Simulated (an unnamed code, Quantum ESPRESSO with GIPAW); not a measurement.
## Solid-state NMR of GaBO3 by GIPAW

The task is to compute the NMR parameters of GaBO3 site by site.

Main program and level: Quantum ESPRESSO with GIPAW 8.0dev (patched build); DFT, PBE, plane-wave PAW (pslibrary 1.0.0 recipes), scalar-relativistic, GIPAW; a patched development version of the program.

Most raw output is cut from this account.

## (1) Starting point

It takes space group R-3c (No. 167, trigonal). The conventional cell has a = 4.566 Å, b = 4.566 Å, c = 14.176 Å, α = 90.00°, β = 90.00°, γ = 120.00°. Nearest to Ga lie 6 O at 1.99 Å. Nearest to O lie 1 B at 1.38 Å and 2 Ga at 1.99 Å. Nearest to B lie 3 O at 1.38 Å. Farther neighbours and most contacts between anions are not listed.

The cell is an entry of the Crystallography Open Database; it need not be the form that is stable at ambient conditions.

A relaxation of the atoms beforehand (unnamed code) moved none by more than 0.003 Å.

## (2) The SCF step

The shielding is a linear response of the occupied states, which this run provides. It is converged far beyond what an energy needs, since the response uses the wavefunctions themselves. No empty states are asked for: the response is solved without them. The mesh has a spacing of 0.42 Å⁻¹ at most. The PAW files were made with ld1.x from the pslibrary 1.0.0 recipes, with GIPAW reconstruction switched on.

Input file scf.in:

```
&control
  calculation = 'scf'
  prefix = 'x'
  outdir = './tmp/'
  pseudo_dir = './'
/
&system
  ibrav = 0
  nat = 10
  ntyp = 3
  ecutwfc = 70
  ecutrho = 420
  nbnd = 34
/
&electrons
  conv_thr = 1.0d-10
  mixing_beta = 0.7
  electron_maxstep = 100
/
ATOMIC_SPECIES
  Ga 69.723 Ga.pbe-dn-kjpaw_psl.1.0.0-gipaw.UPF
  O 15.999 O.pbe-n-kjpaw_psl.1.0.0-gipaw.UPF
  B 10.810 B.pbe-n-kjpaw_psl.1.0.0-gipaw.UPF
CELL_PARAMETERS angstrom
  2.28295000 1.31806180 4.72546667
  -2.28295000 1.31806180 4.72546667
  0.00000000 -2.63612359 4.72546667
ATOMIC_POSITIONS crystal
  Ga 0.50000000 0.50000000 0.50000000
  Ga -0.00000000 -0.00000000 0.00000000
  O 0.75000000 0.05142194 0.44857806
  O 0.05142194 0.44857806 0.75000000
  O 0.44857806 0.75000000 0.05142194
  O 0.25000000 0.94857806 0.55142194
  O 0.94857806 0.55142194 0.25000000
  O 0.55142194 0.25000000 0.94857806
  B 0.75000000 0.75000000 0.75000000
  B 0.25000000 0.25000000 0.25000000
K_POINTS automatic
  4 4 4 0 0 0
```

The run is started by

```bash
> mpirun -np 4 pw.x -nk 4 -in scf.in > scf.out
```

It converged in 47 cycles to an estimated accuracy of 4e-11 Ry, on 13 irreducible k-points.

## (3) GIPAW: job nmr

The job finds the current that a weak uniform field induces (applied as a long wave, q_gipaw) and the field that this current makes at each nucleus. On atoms with p or d valence electrons much of the paramagnetic part arises close to the nucleus, where the PAW partial waves rebuild the true states. pawproj makes the reconstruction use the PAW data sets' own projectors.

Input file nmr.in:

```
&inputgipaw
  job = 'nmr'
  prefix = 'x'
  tmp_dir = './tmp/'
  restart_mode = 'from_scratch'
  verbosity = 'low'
  q_gipaw = 0.01
  spline_ps = .true.
  conv_threshold = 1.0d-14
  use_nmr_macroscopic_shape = .true.
  pawproj(1) = .true.
  pawproj(2) = .true.
  pawproj(3) = .true.
/
```

The run is started by

```bash
> mpirun -np 4 gipaw.x -in nmr.in > nmr.out
```

The f-sum rule is met to 0.011 of 51.3 (0.02 %). Converged shieldings require that this miss be small, but a small miss does not prove them. gipaw.x warns that with these symmetry operations the susceptibility and the shape term are unreliable; the other terms are not touched. This build smooths some augmentation functions of the files as it reads them, which, it says, moves results; by how much was not measured here.

From the symmetric part of each tensor, with principal values σ11 ≤ σ22 ≤ σ33: σ_iso is their mean, the span is σ33 − σ11 and the skew 3(σ_iso − σ22)/span. (gipaw.x prints an anisotropy in another convention.)

```tsv
site	atom no.	atoms in cell	σ_iso (ppm)	span (ppm)	skew
Ga	1	2	1721	14	-1.00
O	3	6	119.0	127.6	0.25
B	9	2	63.6	7.9	1.00
```

The printed totals hold a macroscopic shape term of 2.5 ppm, which is taken off the shieldings here and below (some reference lines add a sphere's term back, as they say). It is the term of a spherical sample, from the valence susceptibility, a rough estimate, since the susceptibility converges slowly and lacks part of the PAW terms, above all in hexagonal and trigonal cells. Differences within the crystal don't depend on it, but shieldings of different compounds can't be compared to better than a few ppm without it.

An axis of order three or more runs through Ga and B, so two principal values coincide and the skew is ±1. In this run the largest span is that of O (site symmetry 2), with principal values 60.4, 108.6 and 188.0 ppm. On O the middle shielded direction lies along its short bond to B.

## (4) Quadrupolar couplings

11B, 17O and 71Ga have a quadrupole moment, which couples to the field gradient and broadens the lines. The gradient is a property of the ground-state density and needs no response; it is taken from a second code that counts the whole PAW charge. C_Q = eQV_zz/h, with Q = 0.04059 barn for 11B, -0.02558 barn for 17O, 0.107 barn for 71Ga.

This step: DFT, PBE, plane-wave PAW, default files (PAW set soft_2), scalar-relativistic, field gradients (unnamed code), on the same atoms.

Input file input.yaml:

```yaml
crystal:
  lattice:
    - [2.28295, 1.318061797, 4.7254666667]
    - [-2.28295, 1.318061797, 4.7254666667]
    - [0.0, -2.6361235941, 4.7254666667]
  atoms:
    - { symbol: Ga, position: [0.5, 0.5, 0.5] }
    - { symbol: Ga, position: [0.0, 0.0, 0.0] }
    - { symbol: O, position: [0.75, 0.0514219352, 0.4485780648] }
    - { symbol: O, position: [0.0514219352, 0.4485780648, 0.75] }
    - { symbol: O, position: [0.4485780648, 0.75, 0.0514219352] }
    - { symbol: O, position: [0.25, 0.9485780648, 0.5514219352] }
    - { symbol: O, position: [0.9485780648, 0.5514219352, 0.25] }
    - { symbol: O, position: [0.5514219352, 0.25, 0.9485780648] }
    - { symbol: B, position: [0.75, 0.75, 0.75] }
    - { symbol: B, position: [0.25, 0.25, 0.25] }
kpoints:
  mp_grid: { grid: [5, 5, 5] }
scf:
  occupations: { method: fixed }
hamiltonian:
  xc: pbe
output:
  forces: false
  stress: false
  efg: { quadrupole_moments_barn: { Ga: 0.107, O: -0.02558, B: 0.04059 } }
```

The run is started by

```bash
> dft run input.yaml --threads 4 --pin off --max-ram 8192MiB --backend cpu --events-out ev --progress --plain --runs-dir out
```

Elapsed: 1.5 s, on 4 threads; peak memory 0.51 GiB; 4 s of CPU time.

The same from gipaw.x, job efg, which warns that it leaves out the neighbours' augmentation charge. V_zz in 10²¹ V/m²:

```tsv
site	unnamed code	gipaw.x	η_Q, first	η_Q, second
Ga	-1.781	-1.210	0.00	0.00
O	-9.248	-11.091	0.13	0.27
B	2.707	2.325	0.00	0.00
```

Among gradients over 0.05 the ratio is farthest from one on Ga, by 32 %; the first column is used below.

Among nuclei of half-integer spin the second-order effect is largest for 17O on O (spin 5/2, C_Q 5.72 MHz): at 9.4 T it moves the centre of gravity of the MAS line by -67 ppm from δ_iso, and by a quarter of that at twice the field, by δ_Q = −(3/40)(C_Q/ν0)²(1 + η²/3)[I(I+1) − 3/4]/[I²(2I−1)²] × 10⁶ ppm with ν0 = 54.3 MHz.

## (5) Sites, surroundings and shifts

Covalently bonded atoms count as neighbours within 1.18 times the sum of their radii. Otherwise a cation's neighbours lie within 1.2 times its shortest bond (1.3 for large cations, each anion's radius taken off where they differ), and an anion's are the cations that count it.

```tsv
site	atom no.	atoms in cell	surroundings	bonds (Å)	σ_iso (ppm)	C_Q (MHz)	η_Q
Ga	1	2	GaO6	1.989	1721	-4.61	0.00
O	3	6	non-bridging on B; 3 neighbours	1.38 to 1.99	119.0	5.72	0.13
B	9	2	BO3	1.376	63.6	2.66	0.00
```

Simulated spectrum: 11B fast MAS, 18.8 T (256.9 MHz), central transition to second order, lines broadened by 0.5 ppm; the axis counts ppm from the isotropic position of B, as −Δσ; rigid lattice, with dipolar and J couplings and satellite transitions left out.

```json
{"offset (ppm)": "1.27", "intensity": "0.00"}
{"offset (ppm)": "0.96", "intensity": "0.00"}
{"offset (ppm)": "0.64", "intensity": "0.01"}
{"offset (ppm)": "0.33", "intensity": "0.01"}
{"offset (ppm)": "0.03", "intensity": "0.02"}
{"offset (ppm)": "-0.28", "intensity": "0.03"}
{"offset (ppm)": "-0.60", "intensity": "0.16"}
{"offset (ppm)": "-0.89", "intensity": "0.71"}
{"offset (ppm)": "-1.13", "intensity": "1.00"}
{"offset (ppm)": "-1.21", "intensity": "0.97"}
{"offset (ppm)": "-1.52", "intensity": "0.71"}
{"offset (ppm)": "-1.81", "intensity": "0.59"}
{"offset (ppm)": "-2.13", "intensity": "0.53"}
{"offset (ppm)": "-2.45", "intensity": "0.50"}
{"offset (ppm)": "-2.76", "intensity": "0.49"}
{"offset (ppm)": "-3.05", "intensity": "0.50"}
{"offset (ppm)": "-3.37", "intensity": "0.54"}
{"offset (ppm)": "-3.69", "intensity": "0.64"}
{"offset (ppm)": "-3.98", "intensity": "0.80"}
{"offset (ppm)": "-4.00", "intensity": "0.80"}
{"offset (ppm)": "-4.29", "intensity": "0.51"}
{"offset (ppm)": "-4.61", "intensity": "0.15"}
{"offset (ppm)": "-4.90", "intensity": "0.10"}
{"offset (ppm)": "-5.22", "intensity": "0.09"}
{"offset (ppm)": "-5.53", "intensity": "0.08"}
{"offset (ppm)": "-5.85", "intensity": "0.07"}
{"offset (ppm)": "-6.14", "intensity": "0.07"}
{"offset (ppm)": "-6.46", "intensity": "0.06"}
{"offset (ppm)": "-6.77", "intensity": "0.02"}
{"offset (ppm)": "-7.06", "intensity": "0.00"}
{"offset (ppm)": "-7.38", "intensity": "0.00"}
{"offset (ppm)": "-7.70", "intensity": "0.00"}
{"offset (ppm)": "-7.99", "intensity": "0.00"}
{"offset (ppm)": "-8.30", "intensity": "0.00"}
{"offset (ppm)": "-8.62", "intensity": "0.00"}
{"offset (ppm)": "-8.91", "intensity": "0.00"}
```

Most prominent maxima (ppm: height): -1.13: 1.00, -4.00: 0.80.

Simulated spectrum: 17O static powder, 9.4 T (54.3 MHz), central transition to second order, lines broadened by 7.8 ppm; the axis counts ppm from the isotropic position of O, as −Δσ; rigid lattice, with dipolar and J couplings and satellite transitions left out.

offset (ppm), intensity and a bar:
```
      172       0.00 
      157       0.00 
      142       0.01 
      127       0.42 #############
      121       1.00 ##############################
      113       0.62 ###################
       98       0.40 ############
       83       0.32 ##########
       69       0.28 #########
       54       0.26 ########
       39       0.23 #######
       25       0.22 #######
       10       0.26 ########
       -5       0.29 #########
      -20       0.29 #########
      -34       0.28 ########
      -49       0.27 ########
      -64       0.28 ########
      -78       0.30 #########
      -93       0.31 #########
     -108       0.33 ##########
     -122       0.36 ###########
     -134       0.46 ##############
     -137       0.46 ##############
     -152       0.36 ###########
     -167       0.33 ##########
     -181       0.33 ##########
     -196       0.32 ##########
     -211       0.32 ##########
     -224       0.33 ##########
     -239       0.36 ###########
     -254       0.47 ##############
     -259       0.55 ################
     -268       0.12 ####
     -283       0.01 
     -298       0.00 
     -312       0.00
```

Most prominent maxima (ppm: height): 121: 1.00, -134: 0.46, -259: 0.55.

## (6) What the settings change

Each row names what was changed: the structure as given shows what the relaxation did.

Changes of σ_iso (ppm) against the run above (PBE, cutoffs 70 and 420 Ry, mesh 4×4×4).

```tsv
run	f-sum miss	Ga	O	B
structure as given	0.011	-1.0	-0.5	-0.2
```

## (7) Summary of results

| Property | Result |
| --- | --- |
| 11B shielding without shape term | 63.6 ppm |
| 11B size of C_Q | 2.66 MHz |
| 17O shielding without shape term | 119.0 ppm |
| 17O size of C_Q | 5.72 MHz |
| 71Ga shielding without shape term | 1721 ppm |
| 71Ga size of C_Q | 4.61 MHz |

**Reading.** 11B has one site (BO3), with isotropic shielding 63.6 ppm (shape term left out) and C_Q 2.66 MHz. A shift needs a reference, δ = σ_ref − σ, fixed on measured compounds; for 11B of this kind at this level too few were at hand, or they scattered too widely about a line, so none is given. A finer mesh and a higher cutoff were not carried through on these files. In PBE checks against another PAW code, field gradients made this way came out 2 to 6 % larger on O (three silicas and corundum) and 10 % smaller on Al (corundum alone). This build of gipaw.x prints that it is not audited and that its numbers are no references by themselves. It also reports spline_ps as false although the input sets it; why was not traced. pw.x warned of eigenvalues not converged in some cycles of 2 ground-state runs, which then met the threshold.

[Logs are printed without paths, hosts, clocks, repeated set-up lines and the standing remarks that a program may print on its own settings, such as how far it seeks lower states.]

[Hosts, paths, dates, database ids (printed as entryN), source tags and the programs' standing remarks are cut or masked in the printed files.]

[Where no reference line passes its bar on scatter, no shift is given, so a measured shift of this compound may stand uncompared.]
